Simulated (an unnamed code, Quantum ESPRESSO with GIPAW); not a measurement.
# 19F assignment in Li2GeF6

The values are calculated: DFT, PBEsol, plane-wave PAW (pslibrary 1.0.0 recipes), scalar-relativistic, GIPAW shieldings (Quantum ESPRESSO with GIPAW, a patched development version). Shieldings are without the macroscopic shape term, which is common to all sites.

```
Ge F Li
1.0
     4.53792    0.00000    0.00000
     0.00000    4.53792    0.00000
     0.00000    0.00000    8.72329
Ge F Li
2 12 4
Direct
  0.50000 0.50000 0.50000
  0.00000 0.00000 0.00000
  0.30794 0.30794 0.65260
  0.19206 0.80794 0.15260
  0.80794 0.19206 0.15260
  0.80794 0.19206 0.84740
  0.69206 0.69206 0.34740
  0.30794 0.30794 0.34740
  0.19206 0.80794 0.84740
  0.78333 0.21667 0.50000
  0.71667 0.71667 0.00000
  0.28333 0.28333 0.00000
  0.69206 0.69206 0.65260
  0.21667 0.78333 0.50000
  0.00000 0.00000 0.66206
  0.50000 0.50000 0.16206
  0.50000 0.50000 0.83794
  0.00000 0.00000 0.33794
```

The cell is a computed entry of the Materials Project; it need not be the form that is stable at ambient conditions. The coordinates shown are those after relaxation (atoms relaxed).

The F sites:

| site | atom no. | atoms in cell | site symmetry | surroundings | bonds (Å) |
| --- | --- | --- | --- | --- | --- |
| F(1) | 3 | 8 | m | bound to GeLi2 | 1.81 to 2.03 |
| F(2) | 10 | 4 | m2m | bound to GeLi2 | 1.82 to 1.98 |

The lines to be assigned:

| line | σ_iso (ppm) | relative area | span (ppm) | skew |
| --- | --- | --- | --- | --- |
| A | 254.5 | 1 | 161.0 | 0.94 |
| B | 251.5 | 2 | 161.1 | 0.96 |

Simulated spectrum: 19F MAS at 25 kHz, 18.8 T (753.5 MHz), lines broadened by 2 ppm; the axis counts ppm from the isotropic position of the most shielded site, as −Δσ; rigid lattice, with dipolar and J couplings left out. Lines over 1.5 % of the strongest (ppm: area): 102.6: 0.03, 69.4: 0.22, 66.4: 0.11, 36.2: 1.00, 33.2: 0.50, 3.1: 0.69, 0.0: 0.35, -30.1: 0.31, -33.2: 0.16, -63.3: 0.38, -66.4: 0.19, -96.5: 0.10, -99.5: 0.05, -129.7: 0.03, -132.7: 0.02.

Assign each line to a crystallographic site.

By the calculation: A is F(2) (bound to GeLi2); B is F(1) (bound to GeLi2). The areas settle A and B, whose multiplicities are unique.

Wall times in the study that this comes from, which may hold more runs than are used here (PBEsol, Li2GeF6, 18 atoms, k-mesh 4×4×2, cutoff 55 Ry), all on 4 MPI ranks of Arm Neoverse V1, shared host:

| program | run | wall time |
| --- | --- | --- |
| Quantum ESPRESSO's pw.x | SCF | 31 s |
| Quantum ESPRESSO's gipaw.x | NMR shieldings | 6.4 min |

Each time is that of one step. Some steps read the files of earlier runs, which need not all be listed here.

[Banner, clock, file and message-heading lines were taken out of the pw.x and gipaw.x logs.]

[Logs are printed without paths, hosts, clocks, repeated set-up lines and the standing remarks that a program may print on its own settings, such as how far it seeks lower states.]

[Hosts, paths, dates, database ids (printed as entryN), source tags and the programs' standing remarks are cut or masked in the printed files.]

[This study's Quantum ESPRESSO runs used a patched development version (8.0dev).]
